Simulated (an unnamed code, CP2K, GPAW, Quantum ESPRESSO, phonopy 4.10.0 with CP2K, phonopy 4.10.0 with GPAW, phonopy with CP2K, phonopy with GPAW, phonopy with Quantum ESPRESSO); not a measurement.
# InAs (Fm-3m): frozen phonons in the unit cell, part 2 of 3

Aim: the zone-centre modes of InAs (Fm-3m) from the forces on displaced atoms, in more than one program.

Quantum ESPRESSO 7.5; DFT LDA, scalar-relativistic, plane waves, PseudoDojo norm-conserving pseudopotentials (first level; the others are named where they enter).

So far, highest optical zone-centre mode (no LO-TO term) (cm⁻¹): step 5 (from forces to phonons, Quantum ESPRESSO LDA (own cell)) 127.

### 7. Force constants by phonopy, CP2K LDA DZVP-MOLOPT-SR-GTH

Level of this step: DFT LDA, Gaussian and plane waves, DZVP-MOLOPT-SR-GTH basis, GTH pseudopotentials (phonopy 4.10.0 with CP2K).

File phonons.py:

```python
import numpy as np
import phonopy

ph = phonopy.load('phonopy_disp.yaml', produce_fc=False, is_nac=False)
f = np.load('forces.npy')
ph.forces = f - f.mean(axis=1, keepdims=True)
ph.produce_force_constants()
ph.symmetrize_force_constants()
ph.run_qpoints([[0, 0, 0]])
print('THz', np.round(ph.qpoints.frequencies[0], 3))
ph.set_irreps([0, 0, 0], degeneracy_tolerance=0.05)
ph.show_irreps()
```

Started as:

```
> python phonons.py
```

Output:

```text
THz [0.    0.    0.    3.908 3.908 3.908]

-------------------------------
  Irreducible representations
-------------------------------
q-point: [0. 0. 0.]
Point group: m-3m
Point group at q-point: m-3m

Original rotation matrices:

     1         2         3         4         5         6
 --------  --------  --------  --------  --------  --------
  1  0  0  -1  0  0   1  1  1  -1 -1 -1   0  1  0   0 -1  0
  0  1  0   0 -1  0   0  0 -1   0  0  1   1  0  0  -1  0  0
  0  0  1   0  0 -1  -1  0  0   1  0  0  -1 -1 -1   1  1  1

     7         8         9        10        11        12
 --------  --------  --------  --------  --------  --------
  0  0 -1   0  0  1   0  0  1   0  0 -1  -1  0  0   1  0  0
  1  1  1  -1 -1 -1  -1 -1 -1   1  1  1   0 -1  0   0  1  0
  0 -1  0   0  1  0   1  0  0  -1  0  0   1  1  1  -1 -1 -1

    13        14        15        16        17        18
 --------  --------  --------  --------  --------  --------
 -1 -1 -1   1  1  1   0 -1  0   0  1  0   0  0  1   0  0 -1
  0  0  1   0  0 -1  -1  0  0   1  0  0   0  1  0   0 -1  0
  0  1  0   0 -1  0   0  0 -1   0  0  1  -1 -1 -1   1  1  1

    19        20        21        22        23        24
 --------  --------  --------  --------  --------  --------
 -1  0  0   1  0  0  -1 -1 -1   1  1  1   0 -1  0   0  1  0
  0  0 -1   0  0  1   1  0  0  -1  0  0   1  1  1  -1 -1 -1
  0 -1  0   0  1  0   0  0  1   0  0 -1  -1  0  0   1  0  0

    25        26        27        28        29        30
 --------  --------  --------  --------  --------  --------
  1  0  0  -1  0  0   1  1  1  -1 -1 -1   0  1  0   0 -1  0
 -1 -1 -1   1  1  1   0 -1  0   0  1  0   0  0  1   0  0 -1
  0  1  0   0 -1  0   0  0 -1   0  0  1   1  0  0  -1  0  0

    31        32        33        34        35        36
 --------  --------  --------  --------  --------  --------
  0  0 -1   0  0  1  -1 -1 -1   1  1  1   0 -1  0   0  1  0
[...]
37        38        39        40        41        42
 --------  --------  --------  --------  --------  --------
[...]
43        44        45        46        47        48
 --------  --------  --------  --------  --------  --------
[...]
Transformation matrix:

-0.500  0.000 -0.500
 0.000  0.500  0.500
 0.500  0.500  0.000

Rotation matrices after transformation matrix:

     E         i        C4        S4       C4^2       sgh
 --------  --------  --------  --------  --------  --------
[...]
C4        S4       C4^2       sgh       C2        sgd
 --------  --------  --------  --------  --------  --------
[...]
C4^2       sgh       C2        sgd       C3        S6
 --------  --------  --------  --------  --------  --------
[...]
C2        sgd       C3        S6        C4        S4
 --------  --------  --------  --------  --------  --------
[...]
C3        S6        C2        sgd       C3        S6
 --------  --------  --------  --------  --------  --------
[...]
C4        S4        C3        S6        C4        S4
 --------  --------  --------  --------  --------  --------
[...]
0  1  0   0 -1  0   0  0  1   0  0 -1   0  0  1   0  0 -1
  1  0  0  -1  0  0   1  0  0  -1  0  0   0 -1  0   0  1  0

    C3        S6        C2        sgd       C3        S6
 --------  --------  --------  --------  --------  --------
  0 -1  0   0  1  0  -1  0  0   1  0  0   0 -1  0   0  1  0
  0  0  1   0  0 -1   0  0  1   0  0 -1   0  0 -1   0  0  1
 -1  0  0   1  0  0   0  1  0   0 -1  0   1  0  0  -1  0  0

    C2        sgd       C3        S6        C4        S4
 --------  --------  --------  --------  --------  --------
 -1  0  0   1  0  0   0  1  0   0 -1  0   1  0  0  -1  0  0
  0  0 -1   0  0  1   0  0 -1   0  0  1   0  0 -1   0  0  1
  0 -1  0   0  1  0  -1  0  0   1  0  0   0  1  0   0 -1  0

Character table:

  1 (  -0.000): T1u
    ( 3,   0.0) ( 3, 180.0) ( 1,   0.0) ( 1, 180.0) ( 1, 180.0) ( 1,   0.0)
    ( 1,   0.0) ( 1, 180.0) ( 1, 180.0) ( 1,   0.0) ( 1, 180.0) ( 1,   0.0)
    ( 1, 180.0) ( 1,   0.0) ( 1, 180.0) ( 1,   0.0) ( 0,   0.0) ( 0,   0.0)
    ( 1, 180.0) ( 1,   0.0) ( 0,   0.0) ( 0,   0.0) ( 1,   0.0) ( 1, 180.0)
    ( 0,   0.0) ( 0,   0.0) ( 1, 180.0) ( 1,   0.0) ( 0,   0.0) ( 0,   0.0)
    ( 1,   0.0) ( 1, 180.0) ( 0,   0.0) ( 0,   0.0) ( 1,   0.0) ( 1, 180.0)
    ( 0,   0.0) ( 0,   0.0) ( 1, 180.0) ( 1,   0.0) ( 0,   0.0) ( 0,   0.0)
    ( 1, 180.0) ( 1,   0.0) ( 0,   0.0) ( 0,   0.0) ( 1,   0.0) ( 1, 180.0)

  4 (   3.908): T1u
    ( 3,   0.0) ( 3, 180.0) ( 1,   0.0) ( 1, 180.0) ( 1, 180.0) ( 1,   0.0)
    ( 1,   0.0) ( 1, 180.0) ( 1, 180.0) ( 1,   0.0) ( 1, 180.0) ( 1,   0.0)
    ( 1, 180.0) ( 1,   0.0) ( 1, 180.0) ( 1,   0.0) ( 0,   0.0) ( 0,   0.0)
    ( 1, 180.0) ( 1,   0.0) ( 0,   0.0) ( 0,   0.0) ( 1,   0.0) ( 1, 180.0)
    ( 0,   0.0) ( 0,   0.0) ( 1, 180.0) ( 1,   0.0) ( 0,   0.0) ( 0,   0.0)
    ( 1,   0.0) ( 1, 180.0) ( 0,   0.0) ( 0,   0.0) ( 1,   0.0) ( 1, 180.0)
    ( 0,   0.0) ( 0,   0.0) ( 1, 180.0) ( 1,   0.0) ( 0,   0.0) ( 0,   0.0)
    ( 1, 180.0) ( 1,   0.0) ( 0,   0.0) ( 0,   0.0) ( 1,   0.0) ( 1, 180.0)
```

Numbers from this step:

* highest optical zone-centre mode (no LO-TO term): 130.4 cm⁻¹
* lowest optical zone-centre mode: 130.4 cm⁻¹

No LO-TO term; unit eigenvectors of the mass-weighted matrix. The modes at Γ (shares of kinetic energy by element, %):

```
mode  frequency (cm⁻¹)  symmetry  In %  As %
   1               0.0       T1u    61    39
   2               0.0       T1u    61    39
   3               0.0       T1u    61    39
   4             130.4       T1u    39    61
   5             130.4       T1u    39    61
   6             130.4       T1u    39    61
```

The highest optical mode goes from 127 cm⁻¹ in the first level to 130 cm⁻¹ in the same cell.

### 8. The two compared: Quantum ESPRESSO LDA PseudoDojo 68 (own cell) and CP2K LDA DZVP-MOLOPT-SR-GTH 800

Both runs label their modes, so like is set beside like.

Numbers from this step:

- root-mean-square difference: 3.62 cm⁻¹
- largest difference: 3.62 cm⁻¹

Optical modes, paired by symmetry label. Frequencies side by side, by row:

```
q (reciprocal lattice)  mode  Quantum ESPRESSO LDA PseudoDojo 68 (own cell) (cm⁻¹)  CP2K LDA DZVP-MOLOPT-SR-GTH 800 (cm⁻¹)
                 0 0 0     4                                                 126.7                                   130.4
                 0 0 0     5                                                 126.7                                   130.4
                 0 0 0     6                                                 126.7                                   130.4
```

The largest difference on the solved modes is 3.6 cm⁻¹, 2.9 % of the first level's highest frequency, on a mode that goes from 127 to 130 cm⁻¹.

### 9. Forces on displaced atoms, GPAW LDA szp(dzp)

Atomic orbitals (szp(dzp)) on a grid make a smaller and less complete basis than plane waves.

This step: DFT LDA, scalar-relativistic, numerical atomic orbitals (szp(dzp)), GPAW PAW setups (GPAW 26.7.0).

File forces.py:

```python
import os
import numpy as np
from ase.io import read, write
from gpaw import GPAW, FermiDirac
from glob import glob
from ase.parallel import parprint, world

def calculator(label):
    return GPAW(mode='lcao', basis='szp(dzp)', h=0.14, xc='LDA', kpts={'size': (14, 14, 14), 'gamma': True},
                occupations=FermiDirac(0.1), convergence={'density': 1e-7}, maxiter=200, txt=label + '.txt')

forces = []
for name in sorted(glob('POSCAR-*')):
    atoms = read(name, format='vasp')
    atoms.calc = calculator(name.replace('POSCAR', 'disp'))
    forces.append(atoms.get_forces())
    parprint(name, 'energy', round(atoms.get_potential_energy(), 6), 'eV  largest force', round(float(abs(forces[-1]).max()), 5), 'eV/A', flush=True)
if world.rank == 0:
    np.save('forces.npy', np.array(forces))
```

File POSCAR:

```
In As
 1.0000000000000000
    -2.8005436999999982    0.0000000000000000    2.8005436999999986
     0.0000000000000000    2.8005436999999991    2.8005436999999973
    -2.8005436999999982    2.8005437000000004    0.0000000000000000
 In  As 
   1   1
Direct
  0.5000000000000000  0.4999999999999999  0.5000000000000000
  0.0000000000000000  0.0000000000000000 -0.0000000000000000
```

File displace.py:

```python
import phonopy
from phonopy.interface.calculator import read_crystal_structure, write_supercells_with_displacements

cell, info = read_crystal_structure('POSCAR', interface_mode='vasp')
ph = phonopy.Phonopy(cell, supercell_matrix=[1, 1, 1], primitive_matrix='P')
ph.generate_displacements(distance=0.03)
write_supercells_with_displacements('vasp', ph.supercell, ph.supercells_with_displacements)
ph.save('phonopy_disp.yaml')
print(len(ph.supercells_with_displacements), 'displaced supercells of', len(ph.supercell), 'atoms')
```

Started as:

```
> python displace.py
> mpirun -n 4 gpaw python forces.py
```

Output:

```text
POSCAR-001 energy -8.290318 eV  largest force 0.0655 eV/A
POSCAR-002 energy -8.290324 eV  largest force 0.06685 eV/A
```

Worked out from the results:

| Property | Result |
| --- | --- |
| net force left over, by displaced cell | 0.00117, 0.00251 eV/Å |

The largest force component is 0.067 eV/Å.

### 10. From forces to phonons, GPAW LDA szp(dzp)

phonons.py is that of step 7.

Started as:

```
> python phonons.py
```

Output:

```text
THz [-0.     0.     0.     4.072  4.072  4.072]

-------------------------------
  Irreducible representations
-------------------------------
q-point: [0. 0. 0.]
Point group: m-3m
Point group at q-point: m-3m

Original rotation matrices:

     1         2         3         4         5         6
 --------  --------  --------  --------  --------  --------
  1  0  0  -1  0  0   1  1  1  -1 -1 -1   0  1  0   0 -1  0
  0  1  0   0 -1  0   0  0 -1   0  0  1   1  0  0  -1  0  0
  0  0  1   0  0 -1  -1  0  0   1  0  0  -1 -1 -1   1  1  1

     7         8         9        10        11        12
 --------  --------  --------  --------  --------  --------
[...]
13        14        15        16        17        18
 --------  --------  --------  --------  --------  --------
[...]
37        38        39        40        41        42
[...]
43        44        45        46        47        48
[...]
Transformation matrix:

-0.500  0.000 -0.500
 0.000  0.500  0.500
 0.500  0.500  0.000

[...]
C4        S4       C4^2       sgh       C2        sgd
[...]
C4^2       sgh       C2        sgd       C3        S6
[...]
C2        sgd       C3        S6        C4        S4
[...]
C3        S6        C2        sgd       C3        S6
[...]
C4        S4        C3        S6        C4        S4
[...]
C3        S6        C2        sgd       C3        S6
 --------  --------  --------  --------  --------  --------
[...]
C2        sgd       C3        S6        C4        S4
 --------  --------  --------  --------  --------  --------
[...]
0  0 -1   0  0  1   0  0 -1   0  0  1   0  0 -1   0  0  1
  0 -1  0   0  1  0  -1  0  0   1  0  0   0  1  0   0 -1  0

Character table:

  1 (  -0.000): T1u
    ( 3,   0.0) ( 3, 180.0) ( 1,   0.0) ( 1, 180.0) ( 1, 180.0) ( 1,   0.0)
    ( 1,   0.0) ( 1, 180.0) ( 1, 180.0) ( 1,   0.0) ( 1, 180.0) ( 1,   0.0)
    ( 1, 180.0) ( 1,   0.0) ( 1, 180.0) ( 1,   0.0) ( 0,   0.0) ( 0,   0.0)
[...]
4 (   4.072): T1u
[...]
( 0,   0.0) ( 0,   0.0) ( 1, 180.0) ( 1,   0.0) ( 0,   0.0) ( 0,   0.0)
    ( 1, 180.0) ( 1,   0.0) ( 0,   0.0) ( 0,   0.0) ( 1,   0.0) ( 1, 180.0)
```

Numbers from this step:

```
highest optical zone-centre mode (no LO-TO term) : 135.8 cm⁻¹
lowest optical zone-centre mode                  : 135.8 cm⁻¹
```

No LO-TO term; unit eigenvectors of the mass-weighted matrix. The modes at Γ (shares of kinetic energy by element, %):

```
mode  frequency (cm⁻¹)  symmetry  In %  As %
   1               0.0       T1u    61    39
   2               0.0       T1u    61    39
   3               0.0       T1u    61    39
   4             135.8       T1u    39    61
   5             135.8       T1u    39    61
   6             135.8       T1u    39    61
```

The highest optical mode goes from 127 cm⁻¹ in the first level to 136 cm⁻¹ in the same cell.

### 11. The two compared: Quantum ESPRESSO LDA PseudoDojo 68 (own cell) and GPAW LDA szp(dzp)

Numbers from this step:

- root-mean-square difference: 9.1 cm⁻¹
- largest difference: 9.1 cm⁻¹

Optical modes, paired by symmetry label. Frequencies side by side, by row:

```
q (reciprocal lattice)  mode  Quantum ESPRESSO LDA PseudoDojo 68 (own cell) (cm⁻¹)  GPAW LDA szp(dzp) (cm⁻¹)
                 0 0 0     4                                                 126.7                     135.8
                 0 0 0     5                                                 126.7                     135.8
                 0 0 0     6                                                 126.7                     135.8
```

The largest difference on the solved modes is 9.1 cm⁻¹, 7.2 % of the first level's highest frequency, on a mode that goes from 127 to 136 cm⁻¹.

### 12. Displaced cells, CP2K GFN1-xTB

Extended tight binding keeps a minimal basis and fitted matrix elements, to save cost against DFT; its parameters were fitted to molecules.

This step: GFN1-xTB tight binding, periodic (CP2K 2026.2).

File forces.py:

```python
import os
import numpy as np
from ase.io import read, write
from ase.calculators.cp2k import CP2K
from glob import glob

INP = '''&FORCE_EVAL
 &DFT
  &QS
   METHOD xTB
   EPS_DEFAULT 1E-12
   &XTB
    GFN_TYPE 1
    DO_EWALD T
    CHECK_ATOMIC_CHARGES F
   &END
  &END
  &POISSON
   &EWALD
    EWALD_TYPE SPME
    ALPHA 1.0
    GMAX 75
   &END
  &END
  &KPOINTS
   SCHEME MONKHORST-PACK 14 14 14
   GAMMA_CENTERED T
  &END
  &SCF
   EPS_SCF 1E-6
   SCF_GUESS ATOMIC
   ADDED_MOS 8
   &DIAGONALIZATION
   &END
   &MIXING
    METHOD BROYDEN_MIXING
    ALPHA 0.2
    NBUFFER 10
   &END
   &SMEAR
    METHOD FERMI_DIRAC
    ELECTRONIC_TEMPERATURE 1160
   &END
  &END
 &END
&END'''

def calculator(label):
    return CP2K(command='mpirun -n 4 cp2k.psmp -s', label=label, xc=None, basis_set=None, basis_set_file=None, potential_file=None,
                pseudo_potential=None, cutoff=None, max_scf=200, poisson_solver=None, stress_tensor=False, print_level='MEDIUM', inp=INP)

forces = []
for name in sorted(glob('POSCAR-*')):
    atoms = read(name, format='vasp')
    atoms.calc = calculator(name.replace('POSCAR', 'disp'))
    forces.append(atoms.get_forces())
    print(name, 'energy', round(atoms.get_potential_energy(), 6), 'eV  largest force', round(float(abs(forces[-1]).max()), 5), 'eV/A', flush=True)
    atoms.calc.close()
np.save('forces.npy', np.array(forces))
```

POSCAR is that of step 9.

displace.py is that of step 9.

Started as:

```
> python displace.py
> python forces.py
```

Output:

```text
POSCAR-001 energy -109.253677 eV  largest force 0.09358 eV/A
POSCAR-002 energy -109.253677 eV  largest force 0.09358 eV/A
```

Numbers from this step:

```yaml
net_force_left_over_by_displaced_cell: 0, 0 eV/Å
```

The largest force component is 0.094 eV/Å.

(Continued in part 3 of 3.)

[Host names and launcher messages were left out of these logs when they were recorded.]

[Logs are printed without paths, hosts, clocks, repeated set-up lines and the standing remarks that a program may print on its own settings, such as how far it seeks lower states.]

[Hosts, paths, dates, database ids (printed as entryN), source tags and the programs' standing remarks are cut or masked in the printed files.]
